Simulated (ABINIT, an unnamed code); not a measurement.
## Ta (Im-3m): electron-phonon coupling

Wanted: the coupling constant λ of Ta (Im-3m) at ambient pressure.

Method: DFT PBE, scalar-relativistic, plane waves, PseudoDojo norm-conserving pseudopotentials, in ABINIT 10.8.3.

### 1. The structure

It takes space group Im-3m (No. 229, cubic). Conventional cell: a = 3.303 Å, b = 3.303 Å, c = 3.303 Å, α = 90.00°, β = 90.00°, γ = 90.00°. Ta has 8 Ta at 2.86 Å nearest.

### 2. A first look

A first run with smearing and empty bands tells whether the crystal has a gap, which decides between fixed occupations and smearing later on.

Contents of probe.abi:

```
# ground state
tolvrs 1.0d-08
prtden 1
prtwf 1

# basis, mesh and filling
ecut 25.0
ngkpt 8 8 8
nshiftk 1
shiftk 0.0 0.0 0.0
istwfk *1
occopt 7
tsmear 0.005
nband 12
nstep 100
diemac 9.0
prtebands 0
prtgsr 0

# cell and atoms
acell 5.404807309 5.404807309 5.404807309
rprim 
    -0.5773502692 0.5773502692 0.5773502692
    0.5773502692 -0.5773502692 0.5773502692
    0.5773502692 0.5773502692 -0.5773502692
ntypat 1
znucl 73
natom 1
typat 1
xred 
    0.0 0.0 0.0
pp_dirpath "./pseudo"
pseudos "Ta.upf"
```

Launch:

```
> OMP_NUM_THREADS=1 mpirun -n 4 abinit probe.abi > probe.log
```

Numbers of over 12 decimals in the logs are rounded to 6 here.

probe.abo, the main output file:

```text
[banners, grids, parts of the stress and lines that vanish by symmetry left out]
- input  file    -> probe.abi
- output file    -> probe.abo
- root for input  files -> probei
[...]
Symmetries : space group Im -3 m (#229); Bravais cI (body-center cubic)
[...]
mpw =         736          nfft =       19683          nkpt =          29
[...]
== DATASET  1 ==================================================================
[...]
cutoff_energies: {ecut:  25.0, pawecutdg:  -1.0, }
[...]
ETOT  1  -65.086383659542    -6.509E+01 2.848E-01 1.268E+01
 ETOT  2  -65.104027820653    -1.764E-02 8.181E-03 1.276E+00
 ETOT  3  -65.104368895877    -3.411E-04 3.073E-03 1.339E-03
 ETOT  4  -65.104369345013    -4.491E-07 1.055E-03 6.824E-06
 ETOT  5  -65.104369346811    -1.798E-09 1.192E-03 1.202E-08
 ETOT  6  -65.104369346813    -2.231E-12 2.083E-04 5.777E-11
 At SCF step    6       vres2   =  5.78E-11 < tolvrs=  1.00E-08 =>converged.
[...]
sigma(1 1)= -1.62363721E-05  sigma(3 2)=  0.00000000E+00
  sigma(2 2)= -1.62363721E-05  sigma(3 1)=  0.00000000E+00
  sigma(3 3)= -1.62363721E-05  sigma(2 1)=  0.00000000E+00
[...]
convergence: {deltae: -2.231E-12, res2:  5.777E-11, residm:  2.083E-04, diffor: null, }
etotal    :  -6.51043693E+01
[...]
sigma(1 1)= -1.62363721E-05  sigma(3 2)=  0.00000000E+00
  sigma(2 2)= -1.62363721E-05  sigma(3 1)=  0.00000000E+00
  sigma(3 3)= -1.62363721E-05  sigma(2 1)=  0.00000000E+00
[...]
- sigma(1 1)= -4.77690560E-01  sigma(3 2)=  0.00000000E+00
- sigma(2 2)= -4.77690560E-01  sigma(3 1)=  0.00000000E+00
- sigma(3 3)= -4.77690560E-01  sigma(2 1)=  0.00000000E+00
[...]
fcart     -0.0000000000E+00 -0.0000000000E+00 -0.0000000000E+00
           strten     -1.6236372106E-05 -1.6236372106E-05 -1.6236372106E-05
================================================================================

[key lines of the parts left out:]
pressure_GPa:   4.7769E-01
```

Wall time 3.9 s (4 MPI ranks of Arm Neoverse V1, shared host); 15 s of CPU time.

Read from the output:

- volume per atom: 18.01 Å³
- pressure: 0.4777 GPa
- gap on the k-mesh: 0 eV

No gap opens on this mesh, so smearing is kept; the printed pressure holds the stress of the finite basis too.

### 3. Relaxation

The harmonic expansion needs vanishing forces, and a free crystal bears no stress, so cell and atoms are brought to rest. Stress is more sensitive to the basis than forces are: the last 3 Ha under the cutoff are smoothed with ecutsm, and the cutoff is raised above that of the later runs.

Contents of relax.abi:

```
# relaxation
ionmov 2
optcell 2
dilatmx 1.08
ntime 40
tolmxf 1.0d-05
tolvrs 1.0d-14
prtwf 0
prtden 0
chksymtnons 0

# basis, mesh and filling
ecut 32.0
ecutsm 3.0
ngkpt 12 12 12
nshiftk 1
shiftk 0.0 0.0 0.0
istwfk *1
occopt 7
tsmear 0.01
nband 12
nstep 100
diemac 1000000.0
prtebands 0
prtgsr 0

# cell and atoms
acell 5.404807309 5.404807309 5.404807309
rprim 
    -0.5773502692 0.5773502692 0.5773502692
    0.5773502692 -0.5773502692 0.5773502692
    0.5773502692 0.5773502692 -0.5773502692
ntypat 1
znucl 73
natom 1
typat 1
xred 
    0.0 0.0 0.0
pp_dirpath "./pseudo"
pseudos "Ta.upf"
```

Launch:

```
> OMP_NUM_THREADS=1 mpirun -n 4 abinit relax.abi > relax.log
```

relax.abo, the main output file:

```text
[banners, grids, parts of the stress and lines that vanish by symmetry left out]
- input  file    -> relax.abi
- output file    -> relax.abo
- root for input  files -> relaxi
[...]
Symmetries : space group Im -3 m (#229); Bravais cI (body-center cubic)
[...]
mpw =        1345          nfft =       27000          nkpt =          72
[...]
== DATASET  1 ==================================================================
[...]
cutoff_energies: {ecut:  32.0, pawecutdg:  -1.0, }
[...]
ETOT  1  -65.086091373452    -6.509E+01 1.683E-01 1.865E+01
 ETOT  2  -65.104052768566    -1.796E-02 1.070E-02 1.397E+00
 ETOT  3  -65.104328654611    -2.759E-04 3.496E-03 1.408E-03
 ETOT  4  -65.104328961762    -3.072E-07 2.001E-03 6.897E-06
 ETOT  5  -65.104328962899    -1.137E-09 8.833E-04 1.877E-08
[...]
At SCF step    8       vres2   =  9.17E-16 < tolvrs=  1.00E-14 =>converged.
[...]
sigma(1 1)= -1.02096941E-04  sigma(3 2)=  0.00000000E+00
  sigma(2 2)= -1.02096941E-04  sigma(3 1)=  0.00000000E+00
  sigma(3 3)= -1.02096941E-04  sigma(2 1)=  0.00000000E+00
[...]
convergence: {deltae: -1.450E-12, res2:  9.175E-16, residm:  2.809E-04, diffor: null, }
etotal    :  -6.51043290E+01
[...]
ETOT  1  -65.104211507211    -6.510E+01 1.032E-04 1.042E+00
[...]
At SCF step    7       vres2   =  7.73E-15 < tolvrs=  1.00E-14 =>converged.
[...]
sigma(1 1)= -4.08606917E-05  sigma(3 2)=  0.00000000E+00
  sigma(2 2)= -4.08606917E-05  sigma(3 1)=  0.00000000E+00
  sigma(3 3)= -4.08606917E-05  sigma(2 1)=  0.00000000E+00
[...]
convergence: {deltae: -5.969E-13, res2:  7.725E-15, residm:  4.095E-05, diffor: null, }
etotal    :  -6.51044088E+01
[...]
ETOT  1  -65.104332700200    -6.510E+01 3.348E-05 4.819E-01
[...]
At SCF step    7       vres2   =  3.67E-15 < tolvrs=  1.00E-14 =>converged.
[...]
sigma(1 1)= -5.92250136E-07  sigma(3 2)=  0.00000000E+00
  sigma(2 2)= -5.92250136E-07  sigma(3 1)=  0.00000000E+00
  sigma(3 3)= -5.92250136E-07  sigma(2 1)=  0.00000000E+00
[...]
convergence: {deltae: -1.847E-13, res2:  3.669E-15, residm:  1.145E-05, diffor: null, }
etotal    :  -6.51044245E+01
[...]
ETOT  1  -65.104424527926    -6.510E+01 7.580E-06 1.055E-04
[...]
ETOT  5  -65.104424548082    -1.307E-12 4.653E-06 1.422E-13
 ETOT  6  -65.104424548081     1.137E-12 2.165E-06 4.316E-16
 At SCF step    6       vres2   =  4.32E-16 < tolvrs=  1.00E-14 =>converged.
[...]
sigma(1 1)= -3.51938228E-09  sigma(3 2)=  0.00000000E+00
  sigma(2 2)= -3.51938227E-09  sigma(3 1)=  0.00000000E+00
  sigma(3 3)= -3.51938227E-09  sigma(2 1)=  0.00000000E+00
[...]
convergence: {deltae:  1.137E-12, res2:  4.316E-16, residm:  2.165E-06, diffor: null, }
etotal    :  -6.51044245E+01
[...]
At Broyd/MD step   4, gradients are converged :
[...]
sigma(1 1)= -3.51938228E-09  sigma(3 2)=  0.00000000E+00
  sigma(2 2)= -3.51938227E-09  sigma(3 1)=  0.00000000E+00
  sigma(3 3)= -3.51938227E-09  sigma(2 1)=  0.00000000E+00
[...]
- sigma(1 1)= -1.03543801E-04  sigma(3 2)=  0.00000000E+00
- sigma(2 2)= -1.03543801E-04  sigma(3 1)=  0.00000000E+00
- sigma(3 3)= -1.03543801E-04  sigma(2 1)=  0.00000000E+00
[...]
fcart     -0.0000000000E+00 -0.0000000000E+00 -0.0000000000E+00
           strten     -3.5193822752E-09 -3.5193822683E-09 -3.5193822683E-09
================================================================================

[key lines of the parts left out:]
pressure_GPa:   1.0354E-04
Total energy (etotal) [Ha]= -6.51044245480808E+01
```

Run time: 31 s. Hardware: 4 MPI ranks; 2 min of CPU time.

The steps of the relaxation:

| step | energy less that of the first step (eV) | largest force (eV/Å) | volume (Å³) |
| --- | --- | --- | --- |
| 1 | 0.0000 | 0.0000 | 18.01 |
| 2 | -0.0022 | 0.0000 | 18.18 |
| 3 | -0.0026 | 0.0000 | 18.29 |
| 4 | -0.0026 | 0.0000 | 18.29 |

| conventional cell, symmetrised | before | after | change |
| --- | --- | --- | --- |
| a (Å) | 3.303 | 3.320 | +0.5 % |
| b (Å) | 3.303 | 3.320 | +0.5 % |
| c (Å) | 3.303 | 3.320 | +0.5 % |
| volume (Å³/atom) | 18.01 | 18.29 | +1.6 % |

Final coordinates:

```
Ta
1.0
    -1.65982    1.65982    1.65982
     1.65982   -1.65982    1.65982
     1.65982    1.65982   -1.65982
Ta
1
Direct
  0.00000 0.00000 0.00000
```

This step gave:

| Quantity | Value |
| --- | --- |
| volume per atom | 18.29 Å³ |
| pressure | 1.04e-4 GPa |

The volume changes by +1.6 % in this run and stands +1.6 % from the first cell.

### 4. Self-consistent run for the response

The response is built on these wavefunctions, so the potential is converged far more tightly than an energy would need. Smearing stays on, as the first look found no gap above 0.3 eV.

Contents of gs.abi:

```
# ground state
tolvrs 1.0d-16
prtden 1
prtwf 1

# basis, mesh and filling
ecut 25.0
ngkpt 12 12 12
nshiftk 1
shiftk 0.0 0.0 0.0
istwfk *1
occopt 7
tsmear 0.01
nband 12
nstep 100
diemac 1000000.0
prtebands 0
prtgsr 0

# cell and atoms
acell 5.43274471 5.43274471 5.43274471
rprim 
    -0.5773502692 0.5773502692 0.5773502692
    0.5773502692 -0.5773502692 0.5773502692
    0.5773502692 0.5773502692 -0.5773502692
ntypat 1
znucl 73
natom 1
typat 1
xred 
    0.0 0.0 0.0
pp_dirpath "./pseudo"
pseudos "Ta.upf"
```

Launch:

```
> OMP_NUM_THREADS=1 mpirun -n 4 abinit gs.abi > gs.log
```

gs.abo, the main output file:

```text
[banners, grids, parts of the stress and lines that vanish by symmetry left out]
- input  file    -> gs.abi
- output file    -> gs.abo
- root for input  files -> gsi
[...]
Symmetries : space group Im -3 m (#229); Bravais cI (body-center cubic)
[...]
mpw =         747          nfft =       19683          nkpt =          72
[...]
== DATASET  1 ==================================================================
[...]
cutoff_energies: {ecut:  25.0, pawecutdg:  -1.0, }
[...]
ETOT  1  -65.087734590510    -6.509E+01 2.109E-01 1.430E+01
 ETOT  2  -65.103934807878    -1.620E-02 3.988E-02 1.157E+00
 ETOT  3  -65.104252107767    -3.173E-04 2.853E-03 1.690E-03
 ETOT  4  -65.104252645445    -5.377E-07 4.261E-03 9.726E-06
 ETOT  5  -65.104252648095    -2.650E-09 2.714E-03 3.014E-08
 ETOT  6  -65.104252648102    -6.537E-12 1.584E-03 7.355E-11
 ETOT  7  -65.104252648102    -8.384E-13 7.266E-04 1.476E-12
 ETOT  8  -65.104252648102     6.253E-13 3.643E-04 5.867E-16
 ETOT  9  -65.104252648102    -3.126E-13 4.107E-04 1.026E-17
 At SCF step    9       vres2   =  1.03E-17 < tolvrs=  1.00E-16 =>converged.
[...]
sigma(1 1)=  1.93404303E-05  sigma(3 2)=  0.00000000E+00
  sigma(2 2)=  1.93404303E-05  sigma(3 1)=  0.00000000E+00
  sigma(3 3)=  1.93404303E-05  sigma(2 1)=  0.00000000E+00
[...]
convergence: {deltae: -3.126E-13, res2:  1.026E-17, residm:  4.107E-04, diffor: null, }
etotal    :  -6.51042526E+01
[...]
sigma(1 1)=  1.93404303E-05  sigma(3 2)=  0.00000000E+00
  sigma(2 2)=  1.93404303E-05  sigma(3 1)=  0.00000000E+00
  sigma(3 3)=  1.93404303E-05  sigma(2 1)=  0.00000000E+00
[...]
- sigma(1 1)=  5.69015106E-01  sigma(3 2)=  0.00000000E+00
- sigma(2 2)=  5.69015106E-01  sigma(3 1)=  0.00000000E+00
- sigma(3 3)=  5.69015106E-01  sigma(2 1)=  0.00000000E+00
[...]
fcart     -0.0000000000E+00 -0.0000000000E+00 -0.0000000000E+00
           strten      1.9340430342E-05  1.9340430342E-05  1.9340430343E-05
================================================================================

[key lines of the parts left out:]
pressure_GPa:  -5.6902E-01
```

It took 8.1 s on 4 MPI ranks.

Numbers from this step:

```yaml
pressure: -0.5690 GPa
```

The cell stands at -0.57 GPa: the relaxation ran with a smoothed and higher cutoff, and the difference is a stress of the finite basis.

[end of part 1 of 6]

[Host names and launcher messages were left out of these logs when they were recorded.]

[Logs are printed without paths, hosts, clocks, repeated set-up lines and the standing remarks that a program may print on its own settings, such as how far it seeks lower states.]

[Hosts, paths, dates, database ids (printed as entryN), source tags and the programs' standing remarks are cut or masked in the printed files.]
